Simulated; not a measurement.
# Charge state 0 of V_Li (site 1) in Li2CdCl4 (Imma), part 2 of 2

Aim: the structure, spin and electronic states of V_Li (site 1) in Li2CdCl4 (Imma) with charge 0. The model is a cell of 28 host atoms with 1 Li taken out.

Plane-wave PAW DFT, PBEsol; relaxation and single points of a defect supercell.

So far. Step 2 (Geometry, PBEsol): Among the atoms that came to bonding distance: Cl17–Cl13 2.68 Å (from 3.52).

## 3. Single point

Level of this step: plane-wave PAW DFT, PBEsol; single point of a neutral defect supercell on the structure relaxed with PBEsol; PAW set soft_1.

This run also reports how far each state near the gap is spread, and the spin density at the nuclei.

File q0_M1.point/input.yaml:

```yaml
crystal:
  checkpoint: "../q0_M1.relax.run"
  host: checkpoint
basis:
  ecutwfc: 420
  xc_grid: 2
hamiltonian:
  xc: pbesol
  pseudopotentials: { kind: paw, paw: { folder: soft_1 }, xc_functional: pbe }
kpoints:
  mp_grid: { grid: [1, 1, 1], shift: [0.25, 0.25, 0.25] }
magnetization:
  spin_polarized: true
  initial_magnetization: 1
  spin_locking: { lock_magnetization: hard }
scf:
  occupations: { method: fermi_dirac, width: 0.01 }
  max_iter: 100
output:
  forces: true
  eigenvalues: true
  charged_corrections:
    epsilon: [3.06, 3.23, 3.17]
    static_epsilon: [7.84, 7.61, 7.09]
    defect_position: [0.5, 0.25, 0.642113]
  eigenstates: { localisation: true }
  populations: true
  efg: {}
  band_densities: [{ bands: [v1, v1] }, { bands: [c1, c1] }]
  write_density: true
  write_potential: true
  volumetric_format: npy
checkpoint:
  read: "../q0_M1.relax.run"
  write: "../q0_M1.point.run"
  compress: false
  write_wavefunctions: false
  write_every: 100000
```

On the command line:

```bash
> dft run input.yaml --threads 4 --pin off --max-ram 15073MiB --backend cpu --events-out ev --progress --plain --runs-dir out
```

Numbers of over 12 decimals in the logs are rounded to 6 here.

What it wrote:

```text
[...]
crystal.checkpoint: the structure is that of <dir>, a `relax` run, at its step 14: its result, under pbesol at a charge of 0 e; 27 atoms read, 0 with a starting moment; crystal.structure_sha256 for this input is
Cd: output.efg is read without spin–orbit coupling, which moves field gradients at and beside such atoms by some per cent and up to a factor of two; PAW files take it under magnetization.noncollinear and magnetization.spin_orbit
[...]
Crystal: 27 atoms, lattice volume = 589.010 Å³
Basis set: ecut = 420 eV, 11523 PW (Γ), exchange–correlation on 100×108×144 points (8 copies of the dense FFT grid, shifted against one another)
Bands: 134, of which v1, the nominal top of the filled ones, is band 107 counted from 1 (106 counted from 0)
Symmetry: 1 space group operations
[...]
k-points: 1
[...]
Stability of the state it starts from, as read at its close in the collinear treatment: not read negative (Ritz values of 1 − χ₀K, real part plus size of imaginary part, from 1.0 to 1.1, by its mixing steps under no symmetry); [...]
Starting moments: Σ|m| = 1 μB on 27 of 27 sites; this step starts from the density that it was given
[...]
iter 1 solved again at ethr=2.04e-11 eV; its pass at ethr=3.10e-3 eV (dr2=4.35e-8 eV) is discarded
[...]
SCF iter   2: F=-51168.005156 eV  HF=-51168.005156 eV  |F-HF|=2.55e-8  |Δ(HF+E_count)|=   9.58e-9  Δρ=7.74e-7 (↑7.74e-7 ↓7.44e-7)  dr2=2.24e-8  dr2_m=2.31e-10  M=1.000 μB ∫|m|=1.070 μB  ethr=2.04e-11  ⟨swp⟩=7.0  Hψ=1348  notcnv=0
SCF 1 converged in 2 iterations: F = -51168.005156 eV  dr2 = 2.24e-8
[...]
SCF converged after 2 iterations
Magnetization: 1.0000 μB (107.0000 up, 106.0000 down)
Absolute magnetization: 1.0704 μB (∫|ρ↑−ρ↓|, with the PAW one-centre terms)
[...]
Per-site moments (μB) at R_I (Å): [(-9.971450221564495e-5, 0.956689), (-0.000124553, 0.986172), (8.809156822987246e-5, 1.019247), [... 24 left out ...]
Free energy (F): -51168.005156 eV
[...]
Internal energy: -51168.005156 eV  (E = F + TS)
E sigma→0 (E₀):  -51168.005156 eV
Fermi energy:    2.587756 (↑ 4.578341, ↓ 2.586094) eV
[...]
--- Forces (eV/Å), atoms counted from 1 ---
  atom   1  Li     0.00027835     0.00069770    -0.01102166
  atom   2  Li     0.00687591    -0.00256391     0.00555832
  [... 3 atoms left out ...]
  atom   6  Li    -0.00134249     0.00215487    -0.00193707
  [... 2 atoms left out ...]
  atom   9  Cd    -0.00380695     0.01760626    -0.00643533
  [... 1 atom left out ...]
  atom  11  Cd    -0.00533811    -0.01151593     0.00223621
  [... 1 atom left out ...]
  atom  13  Cl    -0.00802433     0.00300102     0.01425070
  [... 1 atom left out ...]
  atom  15  Cl     0.00312988    -0.00333585    -0.00589686
  [... 1 atom left out ...]
  atom  17  Cl    -0.00937848    -0.00595357     0.01259414
  atom  18  Cl    -0.00910531    -0.01302653    -0.01566137
  [... 1 atom left out ...]
  atom  20  Cl    -0.00457777    -0.00021403    -0.00391126
  [... 1 atom left out ...]
  atom  22  Cl    -0.00536560     0.00871822     0.00634578
  [... 2 atoms left out ...]
  atom  25  Cl     0.00589032    -0.00209943     0.00324028
  [... 2 atoms left out ...]
  max |Σ_I F_I| component: 2.32e-5 eV/Å
--- PAW observables at the nuclei: V_zz in 10²¹ V/m², potentials from the cell's mean, atoms counted from 1 ---
  [... 10 lines on atoms farther from the defect left out ...]
  atom   6  Li V_zz =    -0.049035   η = 0.2453   by run symmetry: allowed
            electrostatic potential = -165.697459 V   contact ρ = 92.942320 e/Å³   contact ρ_s (e/Å³): all electrons -0.000190, valence -0.000187
  [... 4 lines on atoms farther from the defect left out ...]
  atom   9  Cd V_zz =    -1.664276   η = 0.4443   by run symmetry: allowed
[...]
atom  11  Cd V_zz =    -1.551873   η = 0.4796   by run symmetry: allowed
[...]
atom  13  Cl V_zz =   +21.900473   η = 0.2220   by run symmetry: allowed
[...]
atom  15  Cl V_zz =    -6.207602   η = 0.4801   by run symmetry: allowed
[...]
atom  17  Cl V_zz =   +21.791726   η = 0.2227   by run symmetry: allowed
[...]
atom  18  Cl V_zz =    -6.117915   η = 0.4613   by run symmetry: allowed
[...]
atom  20  Cl V_zz =    -6.838378   η = 0.3073   by run symmetry: allowed
[...]
atom  22  Cl V_zz =    -4.389515   η = 0.9249   by run symmetry: allowed
[...]
atom  25  Cl V_zz =    -6.737690   η = 0.3101   by run symmetry: allowed
[...]
--- Band table (eV) ---
[...]
--- Löwdin populations: 27 sites ---
  site symbol       q [e]    m [muB]
     0     Li      2.3319    -0.0001
     1     Li      2.3587    -0.0020
  [... 3 atoms left out ...]
     5     Li      2.3240    -0.0002
  [... 2 atoms left out ...]
     8     Cd     18.6463    -0.0006
  [... 1 atom left out ...]
    10     Cd     18.6467    -0.0003
  [... 1 atom left out ...]
    12     Cl      7.2759     0.4790
  [... 1 atom left out ...]
    14     Cl      7.5685     0.0064
  [... 1 atom left out ...]
    16     Cl      7.2763     0.4773
    17     Cl      7.5662     0.0121
  [... 1 atom left out ...]
    19     Cl      7.5785     0.0088
  [... 1 atom left out ...]
    21     Cl      7.6156     0.0003
  [... 2 atoms left out ...]
    24     Cl      7.5760     0.0142
  [... 2 atoms left out ...]
  spilling = 0.005585 (of n_electrons = 213.000000)
--- Band densities, each state counted as filled ---
  window                                       electrons  max residual (eV)  cut levels
  bands: [v1, v1]                    1.000000 + 1.000000             2.9e-5           0
  bands: [c1, c1]                    1.000000 + 1.000000             2.5e-5           0
```

It took 7.9 s on 4 threads of Arm Neoverse V2, shared host; peak memory 1.1 GiB.

From eigenstates.tsv, first k-point; energies on the run's zero. The participation number counts the atoms that a state is spread over, of 27; bands count from 0.

| spin | band | energy (eV) | occupation | participation | largest share on | share |
| --- | --- | --- | --- | --- | --- | --- |
| down | 100 | 2.002 | 1.00 | 9.1 | Cl16 | 0.23 |
| down | 101 | 2.086 | 1.00 | 10.8 | Cl18 | 0.17 |
| down | 102 | 2.168 | 1.00 | 10.8 | Cl15 | 0.17 |
| down | 103 | 2.236 | 1.00 | 13.6 | Cl18 | 0.12 |
| down | 104 | 2.275 | 1.00 | 12.3 | Cl12 | 0.15 |
| down | 105 | 2.383 | 1.00 | 6.1 | Cl18 | 0.28 |
| down | 106 | 2.789 | 0.00 | 2.4 | Cl13 | 0.45 |
| down | 107 | 6.804 | 0.00 | 10.8 | Cd9 | 0.19 |
| down | 108 | 7.142 | 0.00 | 9.7 | Cd11 | 0.22 |
| down | 109 | 7.425 | 0.00 | 10.2 | Cd10 | 0.21 |
| down | 110 | 7.673 | 0.00 | 9.8 | Cd8 | 0.21 |
| up | 101 | 1.996 | 1.00 | 9.6 | Cl16 | 0.21 |
| up | 102 | 2.096 | 1.00 | 11.5 | Cl18 | 0.17 |
| up | 103 | 2.173 | 1.00 | 9.9 | Cl15 | 0.20 |
| up | 104 | 2.225 | 1.00 | 13.3 | Cl18 | 0.12 |
| up | 105 | 2.265 | 1.00 | 11.9 | Cl12 | 0.16 |
| up | 106 | 2.373 | 1.00 | 6.0 | Cl18 | 0.28 |
| up | 107 | 6.783 | 0.00 | 10.6 | Cd9 | 0.20 |
| up | 108 | 7.122 | 0.00 | 9.5 | Cd11 | 0.22 |
| up | 109 | 7.418 | 0.00 | 10.1 | Cd10 | 0.21 |
| up | 110 | 7.666 | 0.00 | 9.6 | Cd8 | 0.22 |
| up | 111 | 9.170 | 0.00 | 21.9 | Cd9 | 0.08 |

Under PBEsol at one point at (¼, ¼, ¼), the highest filled state is spin down, spread over 6 of 27 atoms, and the lowest empty one, 0.41 eV above it, is spin down, spread over 2 of 27 atoms.

Valence electrons by atom (Löwdin), nearest atoms first, with the excess over far atoms of the same element, which can also hold differences between inequivalent host sites (the log counts sites from 0):

| atom | distance from the centre (Å) | electrons | excess |
| --- | --- | --- | --- |
| Cl18 | 2.41 | 7.566 | -0.025 |
| Cl15 | 2.43 | 7.568 | -0.023 |
| Cl13 | 2.72 | 7.276 | -0.315 |
| Cl17 | 2.73 | 7.276 | -0.315 |
| Cl25 | 4.03 | 7.576 | -0.015 |
| Cl20 | 4.03 | 7.579 | -0.013 |
| Cd9 | 4.26 | 18.646 | - |
| Cd11 | 4.26 | 18.647 | - |

The largest moments in the atoms' spheres: Cl13 0.38, Cl17 0.38, Cl25 0.01, Cl18 0.01, Cl20 0.01, Cl15 0.01 μB.

Contact couplings A = (2/3) μ0 ge μB gN μN ρs / (2S h), for each element's most abundant magnetic isotope:

| atom | isotope | distance from the centre (Å) | contact spin density (e/Å³) | A (MHz) |
| --- | --- | --- | --- | --- |
| Cl13 | 35Cl | 2.72 | 0.532 | 34.6 |
| Cl17 | 35Cl | 2.73 | 0.526 | 34.2 |
| Cd9 | 111Cd | 4.26 | -0.211 | 29.8 |
| Cd11 | 111Cd | 4.26 | -0.200 | 28.2 |
| Cd10 | 111Cd | 4.40 | -0.0227 | 3.2 |
| Cd8 | 111Cd | 4.41 | -0.0195 | 2.8 |
| Li2 | 7Li | 4.49 | -0.00667 | -1.7 |
| Li5 | 7Li | 4.51 | -0.00662 | -1.7 |
| Cl19 | 35Cl | 5.65 | -0.0214 | -1.4 |
| Cl14 | 35Cl | 5.65 | -0.0200 | -1.3 |

Spin density in the bc plane at fractional x = 0.500, through the centre, with atoms of Li and Cd and Cl within 0.45 Å of it.

Values in e/Å³, 13 rows by 16 columns, each cell a mean:
```
0.00 0.00 0.00 0.00 0.00 0.00 0.00 0.00 0.00 0.00 0.00 0.00 0.00 0.00 0.00 0.00
0.00 0.00 0.00 0.00 0.00 0.00 0.00 0.01 0.00 0.00 0.01 0.00 0.00 0.01 0.00 0.00
0.13 0.05 0.01 0.00 0.00 0.00 0.02 0.10 0.12 0.05 0.17 0.04 0.01 0.13 0.12 0.06
0.19 0.06 0.01 0.00 0.00 0.01 0.03 0.13 0.18 0.05 0.20 0.05 0.01 0.15 0.12 0.10
0.01 0.01 0.00 0.00 0.00 0.00 0.00 0.01 0.01 0.00 0.01 0.00 0.00 0.01 0.00 0.00
0.00 0.00 0.00 0.00 0.00 0.00 0.00 0.00 0.00 0.00 0.00 0.00 0.00 0.00 0.00 0.00
0.00 0.00 0.00 0.00 0.00 0.00 0.00 0.00 0.00 0.00 0.00 0.00 0.00 0.00 0.00 0.00
0.00 0.00 0.00 0.00 0.00 0.00 0.00 0.00 0.00 0.00 0.00 0.00 0.00 0.00 0.00 0.00
0.00 0.00 0.00 0.00 0.00 0.00 0.00 0.00 0.00 0.00 0.00 0.00 0.00 0.00 0.00 0.00
0.00 0.00 0.00 0.00 0.00 0.00 0.00 0.00 0.00 0.00 0.00 0.00 0.00 0.00 0.00 0.00
0.00 0.00 0.00 0.00 0.00 0.00 0.00 0.00 0.00 0.00 0.00 0.00 0.00 0.00 0.00 0.00
0.00 0.00 0.00 0.00 0.00 0.00 0.00 0.00 0.00 0.00 0.00 0.00 0.00 0.00 0.00 0.00
0.00 0.00 0.00 0.00 0.00 0.00 0.00 0.00 0.00 0.00 0.00 0.00 0.00 0.00 0.00 0.00
```
Columns run along b (7.6 Å), rows up along c (10.5 Å). Atoms in or near the plane, at fractional coordinates: Li at (0.75, 0.36), Cd at (0.51, 0.00), Cd at (0.99, 0.00), Cl at (0.57, 0.75), Cl at (0.93, 0.75), Cl at (0.02, 0.25), Cl at (0.48, 0.25).

Electrostatic potential energy in the bc plane at fractional x = 0.500, through the centre, with atoms of Li and Cd and Cl within 0.45 Å of it. With pseudopotentials it is smooth inside the atoms' cores, unlike the true potential.

Values in eV, 13 rows by 16 columns, each cell a mean:
```
-22 -13   2   7   8   5  -6 -20 -23 -15   0   6   7   4  -9 -21
  2   5   7   8   9   8   6   3   1   2   5   8   8   6   3   1
 -9   6   9   9   9   9   8  -1 -23 -30 -19   3   5  -9 -28 -28
-14   6   9  10  10   9   8  -3 -29 -34 -25   1   5 -14 -33 -33
  7   9  10  10  10  10   9   8   5   2   5   8   8   7   3   3
 10  10  10  10  10  10  10  10  10   9   9   9   9   9   9  10
 10  10  10  10  10  10  10  10  10   9   8   7   7   8   9   9
  9  10  10  10  10  10  10   9   9   7   3  -9 -14  -1   6   8
 -6   0   8   9   9   9   4  -5  -4   4   1 -17 -23  -5   4   0
-36 -31  -1   8   8   5 -19 -36 -35 -13   5   5   5   6  -2 -30
-21 -13   4   8   8   7  -4 -20 -18  -1   8   9   9   8   4 -12
 -5   0   6   8   8   7   3  -4  -6   0   6   8   8   7   3  -4
-28 -18   0   7   7   4 -11 -25 -29 -20  -3   6   7   3 -15 -26
```
Columns run along b (7.6 Å; values clipped at the 3rd and 97th percentile), rows up along c (10.5 Å). Atoms in or near the plane, at fractional coordinates: Li at (0.75, 0.36), Cd at (0.51, 0.00), Cd at (0.99, 0.00), Cl at (0.57, 0.75), Cl at (0.93, 0.75), Cl at (0.02, 0.25), Cl at (0.48, 0.25).

Valence density in the bc plane at fractional x = 0.500, through the centre, with atoms of Li and Cd and Cl within 0.45 Å of it. It is the smooth field of the valence electrons, not physical close to the nuclei.

Ten steps, logarithmic in the rise over the least value, from '_' (0 e/Å³) to '@' (21 e/Å³), each cell a mean:
```
%%##--..______..--##%%%%**::..____..::**%%
++--..__________..--++++--..________..--==
....______________..........________....::
::..______________..::::--::..____..::--::
--..______________..--======::....::======
==::______________::====--==--::::--==--==
--::______________::--======--....--======
::..______________..::------::....::------
______________________......________......
__________________________________________
__________________________________________
__________________________________________
__________________________________________
______________________________....________
____________________________::****--______
::::..__________..::::::..__::****--__..::
====--..______..--======--..__::::....::==
--====::..__..::====--==--::________::--==
======::..____::========--..________..--==
==--::..______..::--==--::..________..::--
::::..__________..::::::..____________..::
--::..__________..::----::..________..::--
%%**--..______..--**####++::________::++##
@@%%==..______..==%%@@@@##--..____..--##@@
```
Columns run along b (7.6 Å), rows up along c (10.5 Å). Atoms in or near the plane, at fractional coordinates: Li at (0.75, 0.36), Cd at (0.51, 0.00), Cd at (0.99, 0.00), Cl at (0.57, 0.75), Cl at (0.93, 0.75), Cl at (0.02, 0.25), Cl at (0.48, 0.25).

## 4. A series in cutoff

File q0_M1.s0/input.yaml:

```yaml
crystal:
  checkpoint: "../q0_M1.relax.run"
  host: checkpoint
basis:
  ecutwfc: 300
  xc_grid: 2
hamiltonian:
  xc: pbesol
  pseudopotentials: { kind: paw, paw: { folder: soft_1 }, xc_functional: pbe }
kpoints:
  mp_grid: { grid: [1, 1, 1], shift: [0.25, 0.25, 0.25] }
magnetization:
  spin_polarized: true
  initial_magnetization: 1
  spin_locking: { lock_magnetization: hard }
scf:
  occupations: { method: fermi_dirac, width: 0.01 }
  max_iter: 100
output:
  forces: true
  eigenvalues: true
  charged_corrections:
    epsilon: [3.06, 3.23, 3.17]
    static_epsilon: [7.84, 7.61, 7.09]
    defect_position: [0.5, 0.25, 0.642113]
checkpoint:
  write: "../q0_M1.s0.run"
  compress: false
  write_wavefunctions: false
  write_every: 100000
```

Single points on the same structure, on Arm Neoverse V2, shared host:

| setting | threads | energy less the last (eV) | largest force (eV/Å) | SCF cycles | time | peak memory (GiB) |
| --- | --- | --- | --- | --- | --- | --- |
| 300 | 4 | 0.2715 | 0.019 | 11 | 6 s | 0.79 |
| 380 | 4 | 0.0160 | 0.020 | 11 | 7.8 s | 0.99 |
| 460 | 4 | 0.0063 | 0.020 | 11 | 10 s | 1.2 |
| 520 | 4 | 0.0036 | 0.020 | 11 | 12 s | 1.4 |
| 700 | 4 | 0.0007 | 0.020 | 12 | 19 s | 2.0 |
| 800 | 4 | 0.0000 | 0.020 | 12 | 24 s | 2.4 |

From the caveats of place-levels on the PBEsol run of this state at one point at (¼, ¼, ¼), each cut to its opening words:

- charge 0 (1 μB): its alignment with the host at atomic sites is doubtful: the mean over the far sites moves by -0.1059 eV from their farther parts to their nearer, more than [...]
- charge 0 (1 μB): its displacements don't fall off away from the defect: farther atoms stand 0.095 Å off the host's places
- charge 0 (1 μB): flagged: stability check not made

## 5. Summary of results

```json
{
 "charge": "0",
 "total moment": "1.00 μB, locked in the input",
 "energy gained in the first finished relaxation of this state as set up": "0.32 eV, from the randomly displaced start",
 "largest displacement from the ideal sites": "0.42 Å",
 "atoms nearest to the centre": "Cl 2.41, Cl 2.43, Cl 2.72, Cl 2.73, Cl 4.03, Cl 4.03 Å",
 "highest filled state at the first k-point": "spin down, spread over 6 of 27 atoms",
 "lowest empty state at the first k-point": "0.41 eV above it, spin down, spread over 2 of 27 atoms",
 "largest moment in an atom's sphere": "0.38 μB on Cl13; 1 other comes within a tenth of that",
 "largest contact hyperfine coupling": "35 MHz (35Cl, Cl13)"
}
```

What this shows: At charge 0 the cell relaxes by 0.32 eV from its start (a figure that depends in part on that start) in its first finished relaxation; after the last one (PBEsol) atoms stand up to 0.42 Å from the ideal sites; at the first k-point the highest filled state is spread over 6 of 27 atoms and the lowest empty one lies 0.41 eV above it. place-levels (PBEsol) holds charge 0 at 1 μB, and puts (+1/0) at 0.00 eV (with band filling) and (0/−1) at 0.23 eV above the valence top, with a gap of 3.66 eV. The energy fell by 0.319 eV from the randomly displaced start; against the sites as typed, Cl17 ends farthest off, by 0.42 Å, once the mean shift is taken out. What this leaves open: one k-point off the zone centre stands for the whole zone; the images are only 7.4 Å apart; PBEsol makes the gap too small and tends to spread out bound carriers; spin–orbit coupling, which can matter with heavy atoms, is left out.

[Logs are printed without paths, hosts, clocks, repeated set-up lines and the standing remarks that a program may print on its own settings, such as how far it seeks lower states.]

[Hosts, paths, dates, database ids (printed as entryN), source tags and the programs' standing remarks are cut or masked in the printed files.]

[A defect's name tells the site on which it was built; relaxed atoms can leave that site.]

[For some hosts the program warned that the k-mesh of the response run may be too coarse for force constants and the static dielectric constant; such warnings are not shown here.]
